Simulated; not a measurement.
## YRh (Pm-3m): heat capacity C_V against temperature, fitted and tested on a withheld row

System: YRh (Pm-3m), 1 Y and 1 Rh in the cell. Cell as run: a = 3.383, b = 3.383, c = 3.383 Å, angles 90.0, 90.0, 90.0°, 2 atoms. From the study “Lattice dynamics of YRh (Pm-3m)”.

Method: DFT PBEsol, scalar-relativistic, plane waves, PAW; PAW set soft_1. Settings shared by all rows: cutoff 420 eV, 12×12×12 k-mesh, 4×4×4 q-mesh, Methfessel-Paxton occupations, smearing width 0.2 eV, PAW set soft 1. These are harmonic frequencies at zero temperature: anharmonic shifts, linewidths and thermal expansion are left out.

Harmonic thermodynamic functions per atom, from the density of states. Interpolated from a 4×4×4 q mesh.

The table, with one value held back:

```tsv
temperature (K)	heat capacity C_V (J/mol-atom/K)
0	0.00
50	9.84
100	18.80
200	23.13
300	24.11
400	?
500	24.64
600	24.73
700	24.78
800	24.82
900	24.85
1000	24.86
```

What heat capacity C_V should the row at temperature = 400 K hold? Fit a suitable law to the other rows.

**Law.** At high temperature the harmonic heat capacity approaches 3R as C_V = 3R (1 − Θ²/20T² + b/T⁴), a parabola in 1/T², with Θ the second-moment Debye temperature. Only rows above 0.85 × 3R are used. In symbols, C_V = c0 + c1 w + c2 w², w = 10⁴/T², with heat capacity C_V in J/mol-atom/K.

**Fit.** Least squares on 8 rows gives c0 = 24.9393, c1 = -7.6249 and c2 = 1.548.

```tsv
temperature (K)	w	computed	fit	computed − fit
200	0.25	23.13	23.130	0.000
300	0.11111	24.11	24.111	-0.001
500	0.04	24.64	24.637	0.003
600	0.027778	24.73	24.729	0.001
700	0.020408	24.78	24.784	-0.004
800	0.015625	24.82	24.821	-0.001
900	0.012346	24.85	24.845	0.005
1000	0.01	24.86	24.863	-0.003
```

The intercept, 24.94, stands against 3R = 24.94 J/(mol K). From the linear term, Θ = √(−20 × 10⁴ c1 / c0) = 247 K.

**Prediction.** At temperature = 400 K, w = 0.0625, so the law predicts 24.469 J/mol-atom/K. The computed value is 24.47 J/mol-atom/K, within one unit of its last digit of the prediction. The row lies between fitted rows, so this is an interpolation. The miss is of the size of the rounding of the printed values.

The run (DFPT phonons, PBEsol, YRh, 2 atoms, k-mesh 12×12×12, cutoff 420 eV, q-mesh 4×4×4) took 7.8 min on 4 threads of Arm Neoverse N1, shared host.

[Logs are printed without paths, hosts, clocks, repeated set-up lines and the standing remarks that a program may print on its own settings, such as how far it seeks lower states.]

[Hosts, paths, dates, database ids (printed as entryN), source tags and the programs' standing remarks are cut or masked in the printed files.]
